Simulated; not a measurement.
# Second-order optical response of InBiTe3 (model structure)

Aim: the second-order susceptibility of InBiTe3 (model structure), which has no centre of inversion. The structure is a model built here, which may or may not match a known phase.

Main program and level: unnamed code; DFT, PBE, plane-wave PAW, default files, scalar-relativistic, independent-particle optical response without local fields.

Report form: the programs' logs are mostly left out.

## (1) Set-up

The cell holds 5 atoms: 1 Bi, 3 Te and 1 In. Its edges and angles: a = 4.429 Å, b = 4.429 Å, c = 38.215 Å, α = 90.0°, β = 90.0°, γ = 60.0°. All Se replaced by Te in a single layer of InBiSe3. Vacuum lies along c. The height across the vacuum is the one that the program set for its solve, not the one typed.

## (2) Relaxation

The structure was built or cut out here, so it is relaxed before any spectrum is computed.

This step: DFT, PBE, plane-wave PAW, default files, scalar-relativistic, relaxation.

Contents of input.yaml:

```yaml
crystal:
  lattice:
    - [4.42866597, 0.0, 0.0]
    - [2.21433299, 3.83533724, 0.0]
    - [0.0, 0.0, 22.70622217]
  atoms:
    - { symbol: Bi, position: [0.33333333, 0.33333333, 0.41654054] }
    - { symbol: Te, position: [0.0, 0.0, 0.51099628] }
    - { symbol: Te, position: [0.66666667, 0.66666667, 0.34128488] }
    - { symbol: Te, position: [0.33333333, 0.33333333, 0.65871512] }
    - { symbol: In, position: [0.66666667, 0.66666667, 0.59700665] }
  periodic: [true, true, false]
kpoints:
  mp_grid: { grid: [7, 7, 1] }
scf:
  occupations: { method: fermi_dirac, width: 0.05 }
hamiltonian:
  xc: pbe
  pseudopotentials: { kind: paw }
output:
  forces: true
  stress: true
relax:
  f_tol: 0.02
  max_steps: 50
  cell: {}
```

Run with:

```
$ dft run input.yaml --threads 4 --pin off --max-ram 8192MiB --backend cpu --events-out ev --progress --plain --runs-dir out
```

Run time: 27 s. Hardware: 4 threads of AMD EPYC 7R43, shared host; peak memory 1.1 GiB; 1.7 min of CPU time.

With the open boundary the program solves in a cell lengthened to 38.2 Å along the normal; volumes below are of that cell.

The steps of the relaxation:

```csv
step,energy less that of the first step (eV),largest force component (eV/Å),volume (Å³)
1,0.0000,0.2216,649.10
2,-0.0157,0.2518,635.34
3,-0.0259,0.0348,635.09
4,-0.0268,0.0062,632.58
5,-0.0270,0.0029,631.19
6*,-0.0261,0.0029,631.19
```

Relaxation steps marked * repeat the geometry before them on a plane-wave basis chosen anew for their cell, so energy and pressure can jump there.

Forces are held to the 6 operations that the run works with; a distortion that breaks them can't arise in this run.

```csv
cell as run,before,after,change
a (Å),4.429,4.367,-1.4 %
b (Å),4.429,4.367,-1.4 %
```

The atoms that moved most (Å, along periodic axes as changes of fractional coordinates times the final cell, across vacuum about the mean position):

```csv
atom,dx,dy,dz,length
Te4,0.000,0.000,0.044,0.044
Te2,0.000,0.000,-0.031,0.031
Bi1,0.000,0.000,0.022,0.022
In5,0.000,0.000,-0.018,0.018
Te3,0.000,0.000,-0.017,0.017
```

Final coordinates:

```cif
data_structure
_symmetry_space_group_name_H-M 'P 1'
_symmetry_Int_Tables_number 1
_cell_length_a 4.3671
_cell_length_b 4.3671
_cell_length_c 38.2153
_cell_angle_alpha 90.000
_cell_angle_beta 90.000
_cell_angle_gamma 60.000
_cell_volume 631.19
loop_
_atom_site_label
_atom_site_type_symbol
_atom_site_fract_x
_atom_site_fract_y
_atom_site_fract_z
_atom_site_occupancy
Bi1 Bi 0.33333 0.33333 0.24807 1
Te2 Te 0.00000 0.00000 0.30280 1
Te3 Te 0.66667 0.66667 0.20234 1
Te4 Te 0.33333 0.33333 0.39255 1
In5 In 0.66667 0.66667 0.35424 1
```

The relaxation ends with a largest force component of 0.0029 eV/Å.

## (3) Ground state and bands

First the ground state: is it a metal or has it a gap?

This step: DFT, PBE, plane-wave PAW, default files, scalar-relativistic, ground state.

Contents of input.yaml:

```yaml
crystal:
  lattice:
    - [4.3671404055, -2.8e-09, 0.0]
    - [2.1835702052, 3.7820545316, 0.0]
    - [0.0, 0.0, 38.2152831058]
  atoms:
    - { symbol: Bi, position: [0.3333333333, 0.3333333333, 0.2480727594] }
    - { symbol: Te, position: [0.0, 0.0, 0.3027984767] }
    - { symbol: Te, position: [0.6666666667, 0.6666666667, 0.2023360252] }
    - { symbol: Te, position: [0.3333333333, 0.3333333333, 0.392547604] }
    - { symbol: In, position: [0.6666666667, 0.6666666667, 0.3542430479] }
  periodic: [true, true, false]
kpoints:
  mp_grid: { grid: [7, 7, 1] }
  band_path:
    path:
      - [0.0, 0.0, 0.0]
      - [0.0, -0.5, 0.0]
      - [0.33333333, -0.33333333, 0.0]
      - [0.0, 0.0, 0.0]
    npoints: 20
scf:
  occupations: { method: fermi_dirac, width: 0.05 }
  n_extra_bands: 9
hamiltonian:
  xc: pbe
  pseudopotentials: { kind: paw }
output:
  forces: true
  stress: true
  populations: true
  write_bands: true
```

The job ended after 25 s (4 threads; peak memory 1.7 GiB; 96 s of CPU time).

This step gave:

```
free energy                  : -38935.4260 eV
Fermi energy                 : -5.074 eV
gap by band count            : 0.7465 eV
electrons                    : 76
symmetry operations          : 6
gap on the path              : 0.5633 eV
least direct gap on the path : 0.9559 eV
```

There is a gap, 0.56 eV on the path.

## (4) Spectrum

The spectrum is a sum over vertical transitions between filled and empty bands at the fixed density, so many empty bands are needed.

This step: DFT, PBE, plane-wave PAW, default files, scalar-relativistic, independent-particle optical response without local fields.

input.yaml, the sections that differ from step 3:

```yaml
kpoints:
  mp_grid: { grid: [7, 7, 1] }
scf:
  occupations: { method: fixed }
output:
  optics:
    e_range: [0, 15]
    de: 0.05
    sigma: 0.1
    nscf_kmesh: { grid: [12, 12, 1] }
    bands: { spectra_wanted_up_to: 15 }
# crystal, hamiltonian: as in step 3
```

Run time: 3.4 min. Hardware: 4 threads; peak memory 2.8 GiB; 13 min of CPU time.

Read-outs, printed or worked out from the files:

| Item | Value |
| --- | --- |
| static polarisability along x | 17.59 Å |
| onset (0.5 % absorbance, or the direct gap if higher) | 0.9559 eV |
| strongest absorbance peak | 2.406 eV |
| peak absorbance | 31.73 % |
| least direct gap on the mesh | 0.9559 eV |
| bands summed | 154 |
| spectra valid up to | 22.13 eV |
| program's estimate of the k-sum error in Im epsilon | 0.14 % |
| electrons in the f-sum | 42.55 |

The absorbance of the free sheet, E ∥ x or y has structure finer than the step of the table below, so its rows give means over 0.5 eV, whole bins alone (the curve runs from 0 to 15 eV). Peaks (eV: height): 1.50: 23.6, 2.40: 31.7, 6.60: 18.7.

The absorbance of the free sheet, E ∥ x or y by photon energy; means over each step:

```csv
photon energy (eV),"absorbance of the free sheet, E ∥ x or y (%)"
0.5,1.8e-4
1.0,1.27
1.5,17.4
2.0,20.2
2.5,29.4
3.0,25.2
3.5,18.7
4.0,10.4
4.5,9.23
5.0,9.77
5.5,9.27
6.0,12.5
6.5,16.3
7.0,14.7
7.5,11.5
8.0,10.6
8.5,8.18
9.0,6.89
9.5,6.85
10.0,6.11
10.5,5.58
11.0,5.78
11.5,4.54
12.0,4.30
12.5,4.12
13.0,3.79
13.5,4.19
14.0,4.05
14.5,3.49
```

## (5) Second-order susceptibility

Perturbation theory gives the static χ(2) as a third derivative of the energy, with local fields and without empty bands; it vanishes with a centre of inversion.

This step: DFT, PBE, plane-wave PAW, default files, scalar-relativistic, static second-order response by perturbation theory.

Changes to input.yaml since step 4:

```diff
@@ -19,8 +19,3 @@
   pseudopotentials: { kind: paw }
-output:
-  optics:
-    e_range: [0, 15]
-    de: 0.05
-    sigma: 0.1
-    nscf_kmesh: { grid: [12, 12, 1] }
-    bands: { spectra_wanted_up_to: 15 }
+dielectric:
+  raman: true
```

Run time: 21 min. Hardware: 4 threads; peak memory 4.6 GiB; 77 min of CPU time.

Numbers from this step:

```
largest chi(2) component at low energy : 199.0 nm pm/V
```

Static second-order susceptibility; symmetry ties some of these components together, cell value times cell height. Chi2, by row:

```csv
component,χ(2) (nm·pm/V)
xxy,199
xxz,-15.36
yyy,-199
yyz,-15.36
```

## (6) What came out

```
gap on the path                                                      : 0.563 eV
least direct gap on the path                                         : 0.956 eV
static polarisability along x                                        : 17.6 Å
onset (0.5 % absorbance, or the direct gap if higher)                : 0.956 eV
strongest absorbance peak                                            : 2.41 eV
peak absorbance                                                      : 31.7 %
largest chi(2) component at low energy (second-order susceptibility) : 199 nm pm/V
```

What this shows: The largest component at low energy is 199 nm pm/V. In the base spectrum excitons and phonon-assisted transitions are missing, and so are local fields; PBE gaps are as a rule too small, which pulls the onset down and the polarisability up, while the missing spin-orbit coupling works the other way with such heavy atoms. In the base run ε includes the program's bounded estimate of what the bands above those summed add. Spin-orbit coupling is left out although heavy atoms are present. In the base run the cell is 38.2 Å high, and the in-plane polarisability is (ε − 1) times that height over 4π; a run in another cell uses its own height.

[Logs are printed without paths, hosts, clocks, repeated set-up lines and the standing remarks that a program may print on its own settings, such as how far it seeks lower states.]

[Hosts, paths, dates, database ids (printed as entryN), source tags and the programs' standing remarks are cut or masked in the printed files.]
